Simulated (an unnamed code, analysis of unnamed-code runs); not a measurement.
**V_Cl in SrCl2 (Fm-3m): charge-transition levels and formation energies**

Charge states of V_Cl in SrCl2 (Fm-3m), set against the band edges. Model: a cell of 48 host atoms with 1 Cl taken out.

Method: place-levels on r2SCAN runs: charge-transition levels and formation energies with image-charge correction and potential alignment at the atomic sites, in the unnamed code.

## 1. The starting structure

The cell holds 47 atoms: 16 Sr and 31 Cl. Its edges and angles: a = 12.115 Å, b = 12.115 Å, c = 12.115 Å, α = 109.5°, β = 109.5°, γ = 109.5°. It derives from SrCl2 (space group Fm-3m). Nearest the centre at fractional (0.500, 0.500, 0.250): Sr11 at 3.03 Å, Sr16 at 3.03 Å, Sr10 at 3.03 Å, Sr7 at 3.03 Å, Cl47 at 3.50 Å, Cl43 at 3.50 Å, Cl46 at 3.50 Å, Cl37 at 3.50 Å.

The host's dielectric constants go in as inputs: 3.02 for the electrons alone, 7.80 with the ions, from a response run on this crystal (DFPT, PBEsol) at that run's own cell.

The cell's shortest repeat is 12.1 Å.

## 2. The runs of each charge state

A transition level is the Fermi level at which two charge states cost the same, so each charge needs its own total energy, at its own relaxed structure.

Random displacements of about 0.05 Å break the site symmetry at the start, so that the relaxation can reach a distorted minimum if there is one. Forces are taken at the zone centre alone. The cell holds 1 electron fewer than the neutral one, with a uniform background that keeps it neutral on the whole.

The sampling was tested on the host first: at the k-points planned (1x1x1 Gamma-centred) its energy lies 0.004 eV an atom from the dense-mesh value, under the bound of 0.02 eV set for this test; that bounds the host's error, not the defect's.

One state's input; the others differ in charge, spin, start and seed, and in occupations where the table says so.

qp1.relax_smeared/input.yaml reads:

```yaml
crystal:
  lattice:
    - [-6.99445456, 6.99445456, 6.99445456]
    - [6.99445456, -6.99445456, 6.99445456]
    - [6.99445456, 6.99445456, -6.99445456]
  atoms:
    - { symbol: Sr, position: [0.0, 0.0, 0.0] }
    - { symbol: Sr, position: [0.0, 0.25, 0.75] }
    - { symbol: Sr, position: [0.0, 0.5, 0.5] }
[... 4 atom lines left out ...]
    - { symbol: Sr, position: [0.25, 0.75, 0.0] }
[... 2 atom lines left out ...]
    - { symbol: Sr, position: [0.5, 0.5, 0.0] }
    - { symbol: Sr, position: [0.5, 0.75, 0.75] }
[... 4 atom lines left out ...]
    - { symbol: Cl, position: [0.0, 0.0, 0.25] }
[... 4 atom lines left out ...]
    - { symbol: Cl, position: [0.25, 0.25, 0.75] }
    - { symbol: Cl, position: [0.25, 0.5, 0.5] }
    - { symbol: Cl, position: [0.25, 0.75, 0.25] }
    - { symbol: Cl, position: [0.5, 0.0, 0.75] }
[... 1 atom line left out ...]
    - { symbol: Cl, position: [0.5, 0.5, 0.25] }
    - { symbol: Cl, position: [0.5, 0.75, 0.0] }
    - { symbol: Cl, position: [0.75, 0.0, 0.5] }
    - { symbol: Cl, position: [0.75, 0.25, 0.25] }
    - { symbol: Cl, position: [0.75, 0.5, 0.0] }
    - { symbol: Cl, position: [0.75, 0.75, 0.75] }
[... 5 atom lines left out ...]
    - { symbol: Cl, position: [0.25, 0.25, 0.25] }
    - { symbol: Cl, position: [0.25, 0.5, 0.0] }
[... 2 atom lines left out ...]
    - { symbol: Cl, position: [0.5, 0.25, 0.0] }
[... 1 atom line left out ...]
    - { symbol: Cl, position: [0.5, 0.75, 0.5] }
[... 2 atom lines left out ...]
    - { symbol: Cl, position: [0.75, 0.5, 0.5] }
    - { symbol: Cl, position: [0.75, 0.75, 0.25] }
  supercell: [1, 1, 1]
  defects: [{ vacancy: 26 }]
total_charge: 1
basis:
  ecutwfc: 500
  xc_grid: 2
hamiltonian:
  xc: r2scan
kpoints:
  mp_grid: { grid: [1, 1, 1] }
scf:
  occupations: { method: fermi_dirac, width: 0.01 }
  max_iter: 60
output:
  forces: true
  charged_corrections: { epsilon: 3.02, static_epsilon: 7.8 }
relax:
  f_tol: 0.01
  max_steps: 80
  random_displacement: { amplitude: 0.05, seed: 7 }
checkpoint:
  write: "../qp1.relax_smeared.run"
  compress: false
  write_wavefunctions: true
  write_every: 100000
```

Command:

```
> dft run input.yaml --threads 4 --pin off --max-ram 7536MiB --backend cpu --events-out ev --progress --plain --runs-dir out
```

The run of this state that the levels use, under r2SCAN:

qp1.point/input.yaml reads:

```yaml
crystal:
  checkpoint: "../qp1.relax_smeared.run"
  host: checkpoint
total_charge: 1
basis:
  ecutwfc: 500
  xc_grid: 2
hamiltonian:
  xc: r2scan
kpoints:
  mp_grid: { grid: [1, 1, 1] }
scf:
  occupations: { method: fermi_dirac, width: 0.01 }
  max_iter: 60
output:
  forces: true
  eigenvalues: true
  charged_corrections:
    epsilon: 3.02
    static_epsilon: 7.8
    defect_position: [0.5, 0.5, 0.25]
  eigenstates: { localisation: true }
  populations: true
  band_densities: [{ bands: [v1, v1] }, { bands: [c1, c1] }]
  write_density: true
  write_potential: true
  volumetric_format: npy
checkpoint:
  read: "../qp1.relax_smeared.run"
  write: "../qp1.point.run"
  compress: false
  write_wavefunctions: false
  write_every: 100000
```

Relaxations under r2SCAN at the zone centre alone; times on 4 threads of AMD EPYC 9R45, shared host:

| charge | moment (μB) | occupations | outcome | steps | largest displacement against the far atoms (Å) | time |
| --- | --- | --- | --- | --- | --- | --- |
| +1 | 0 | fermi-dirac | converged | 5 | 0.29 | 22 s |
| 0 | 1 | fermi-dirac | converged | 4 | 0.06 | 44 s |

Single points under r2SCAN at the zone centre alone; times on 4 threads of AMD EPYC 9R45, shared host:

| charge | moment (μB) | occupations | outcome | time |
| --- | --- | --- | --- | --- |
| +1 | 0 | fermi-dirac | converged | 3.7 s |
| 0 | 1 | fermi-dirac | converged | 11 s |

Distances (Å) from the ideal centre to the nearest atoms after relaxation with r2SCAN:

| charge | moment (μB) | 1. | 2. | 3. | 4. | 5. | 6. |
| --- | --- | --- | --- | --- | --- | --- | --- |
| 0 | 1 | Sr 3.02 | Sr 3.02 | Sr 3.03 | Sr 3.03 | Cl 3.44 | Cl 3.44 |
| +1 | 0 | Cl 3.20 | Cl 3.21 | Cl 3.21 | Cl 3.21 | Cl 3.21 | Cl 3.22 |

## 3. place-levels, r2SCAN

A charged cell interacts with its images and the background, and its potential has another zero than the host's. place-levels removes the first by a point-charge model, screened by the static dielectric constant since the ions have relaxed around the charge, and the second by comparing potentials at atoms far from the defect.

The host is a run of the defect-free crystal in the same cutoffs, grids and k-points, so that basis and sampling errors cancel in part in the differences. Its band edges come from a run of the primitive cell that searches the zone for them. Chemical potentials are energies per atom of Cl (Cl2 molecule), run with the same functional and cutoff.

levels.point.yaml reads:

```yaml
host:
  run: host.point.run
  levels_from: { run: edges.point.run }
states: [qp1.point.run, q0_M1.point.run]
geometry_from:
  qp1.point.run: qp1.relax_smeared.run
  q0_M1.point.run: q0_M1.relax_smeared.run
chemical_potentials:
  Cl:
    energy: -1083.517615
    dataset: "<sha256 of the dataset>"
epsilon: 3.02
static_epsilon: 7.8
vertical:
  - { from: qp1.point.run, to: qp1.point_neutral.run }
```

Command:

```
> dft place-levels levels.point.yaml -- --threads 4 --pin off --max-ram 7536MiB
```

Numbers of over 12 decimals in the logs are rounded to 6 here.

The log of the run:

```text
[... repeated set-up lines and file paths are left out, and long positions are rounded to six places ...]
(+1/0) 4.813 eV above the valence edge, 1.126 eV under the conduction edge
formation energy of charge +1: -0.053 eV with the Fermi level at the valence edge
formation energy of charge 0: +4.760 eV with the Fermi level at the valence edge
vertical +1 to 0: no energy, since no alignment is typed
  the change from vertical[0].from (qp1.point.run) to vertical[0].to (qp1.point_neutral.run): by its potential at epsilon 3.02 it stands at 0.499 0.500 0.250, with an rms radius of about 3.5 Å (2.0 2.0 2.0 Å across the planes of the cell's vectors); [...]
  edges by r2scan of host.levels_from (edges.point.run), its mesh sampled to repeats of 34.62 Å (the valence edge -0.006 eV and the conduction edge -0.005 eV from those of the host's own run), gap 5.939 eV; the host is sampled to repeats of 12.11 Å
  the defect's cells are sampled to repeats of 12.11 Å, like sampling
  charge +1: -90610.4580 eV with its correction of +0.033 eV, at epsilon 7.8, aligned at sites: -0.2070 eV, mean over 13 atomic sites at or beyond 6.06 Å from the defect at [0.5000, 0.5000, 0.2500], with +0.000000 for the charge's moments and without [...]
  charge 0: +0.000 eV for its dipole among its images, +0.000 omitted
  of states[0] (qp1.point.run): it parts from the run at its places by a charge that spreads by about 2 Å along one vector (1.7 Å or more is wide), by its potential at epsilon 3.02, taken for that of held ions (one typed too small widens it), where the cell [...]
  of states[1] (q0_M1.point.run): its only k-point is the zone centre, where a defect's energies can be off by tenths of an eV or more: see "From the zone centre to a mesh" in the quickstart; stability_check_not_made
  of vertical[0].from (qp1.point.run): its only k-point is the zone centre, where a defect's energies can be off by tenths of an eV or more: see "From the zone centre to a mesh" in the quickstart; [...]
  of vertical[0].to (qp1.point_neutral.run): its only k-point is the zone centre, where a defect's energies can be off by tenths of an eV or more: see "From the zone centre to a mesh" in the quickstart; stability_check_not_made
```

It took 0.14 s on 4 threads of AMD EPYC 9R45, shared host.

Levels between the charges placed, in eV above the valence top:

|  | gap (eV) | (+1/0) |
| --- | --- | --- |
| r2SCAN | 5.94 | 4.81 |

Corrections by state:

| charge | moment (μB) | image terms and alignment (eV) | band filling (eV) | ε used | over the lowest of its charge, as the program ranks them, band filling apart (eV) |
| --- | --- | --- | --- | --- | --- |
| +1 | 0.0 | 0.033 | - | 7.80 | 0.000 |
| 0 | 1.0 | 0.000 | - | - | 0.000 |

The charged structures listed were also run neutral, and place-levels reads from each pair, by the potential or the spins, how wide the charge is by which they differ; that can be the carrier of either run.

| charge | rms radius (Å) | spread where it is widest against the cell (Å) | wide from (Å) | reading |
| --- | --- | --- | --- | --- |
| +1 | 3.5 | 2.02 | 1.71 | wide |

The neutral runs of these pairs need not share the spin of the lowest neutral state, and very wide values only mean spread over the cell.

From the program's caveats on the states, each cut to its opening words:

- charge +1: it parts from the run at its places by a charge that spreads by about 2 Å along one vector (1.7 Å or more is wide), by its potential at epsilon 3.02, taken for [...]
- charge +1, 0 (1 μB): its only k-point is the zone centre, where a defect's energies can be off by tenths of an eV or more
- charge +1: its alignment with the host at atomic sites is doubtful: the mean over the far sites moves by -0.2966 eV from their farther parts to their nearer, more than [...]
- charge 0 (1 μB): flagged: stability check not made

The host's formation energy from the elements is -2.851 eV per atom; it sets how far the chemical potentials can move.

Limit set by the element alone; other compounds of these elements are not counted. Chemical potentials from the elements' reference states: Cl 0.00 eV, Sr -8.55 eV. Formation energies (Cl-rich), with the Fermi level at the valence top and at the conduction bottom (gap 5.94 eV):

| charge | at valence top (eV) | at conduction bottom (eV) | correction included (eV) |
| --- | --- | --- | --- |
| +1 | -0.05 | 5.89 | 0.03 |
| 0 | 4.76 | 4.76 | 0.00 |

```json
{"Fermi level (eV)": "0.00", "lowest formation energy (eV)": "-0.05"}
{"Fermi level (eV)": "0.54", "lowest formation energy (eV)": "0.49"}
{"Fermi level (eV)": "1.08", "lowest formation energy (eV)": "1.03"}
{"Fermi level (eV)": "1.62", "lowest formation energy (eV)": "1.57"}
{"Fermi level (eV)": "2.16", "lowest formation energy (eV)": "2.11"}
{"Fermi level (eV)": "2.70", "lowest formation energy (eV)": "2.64"}
{"Fermi level (eV)": "3.24", "lowest formation energy (eV)": "3.19"}
{"Fermi level (eV)": "3.78", "lowest formation energy (eV)": "3.73"}
{"Fermi level (eV)": "4.32", "lowest formation energy (eV)": "4.27"}
{"Fermi level (eV)": "4.86", "lowest formation energy (eV)": "4.76"}
{"Fermi level (eV)": "5.40", "lowest formation energy (eV)": "4.76"}
{"Fermi level (eV)": "5.94", "lowest formation energy (eV)": "4.76"}
```

Limit set by the element alone; other compounds of these elements are not counted. Chemical potentials from the elements' reference states: Sr 0.00 eV, Cl -4.28 eV. Formation energies (Sr-rich), with the Fermi level at the valence top and at the conduction bottom (gap 5.94 eV):

| charge | at valence top (eV) | at conduction bottom (eV) | correction included (eV) |
| --- | --- | --- | --- |
| +1 | -4.33 | 1.61 | 0.03 |
| 0 | 0.48 | 0.48 | 0.00 |

Fermi level (eV), lowest formation energy (eV) and a bar from the least value:
```
     0.00      -4.33 
     0.54      -3.79 ###
     1.08      -3.25 #######
     1.62      -2.71 ##########
     2.16      -2.17 #############
     2.70      -1.63 #################
     3.24      -1.09 ####################
     3.78      -0.55 ########################
     4.32      -0.01 ###########################
     4.86       0.48 ##############################
     5.40       0.48 ##############################
     5.94       0.48 ##############################
```

## 4. Outcome

```json
{"gap of the host": "5.94 eV (r2SCAN)", "level (plus 1/0)": "4.81 eV above the valence top", "lowest of the charges placed, just above the valence top (0.02 eV)": "+1", "lowest of the charges placed, just below the conduction bottom (0.02 eV)": "0", "lowest formation energy at mid-gap of the charges run, Cl-rich": "2.92 eV", "lowest formation energy at mid-gap of the charges run, Sr-rich": "-1.36 eV"}
```

What this shows: Of the charges placed (0 and +1), the lowest changes at 4.81 eV (+1/0) above the valence top, in a gap of 5.94 eV. Charges above +1 and below 0 were not placed, so these runs say nothing of levels that involve them. States placed: +1 at 0 μB; 0 at 1 μB. Other spin states or structures, where not listed, weren't placed. The program doubts the alignment of potentials for at least one state, a sign that the cell is small. Keep in mind: sampling at the zone centre alone can move energies of charged and open-shell states by tenths of an eV or more in cells of this size; r2SCAN makes the gap too small and tends to spread out bound carriers; where a gas molecule sets a chemical potential or the host's formation energy, its binding is uncorrected.

[Logs are printed without paths, hosts, clocks, repeated set-up lines and the standing remarks that a program may print on its own settings, such as how far it seeks lower states.]

[Hosts, paths, dates, database ids (printed as entryN), source tags and the programs' standing remarks are cut or masked in the printed files.]

[Where a table of states has a column of steps, it counts the stored structures, which are thinned; the runs took as many ionic steps or more.]

[A defect's name tells the site on which it was built; relaxed atoms can leave that site.]

[For some hosts the program warned that the k-mesh of the response run may be too coarse for force constants and the static dielectric constant; such warnings are not shown here.]
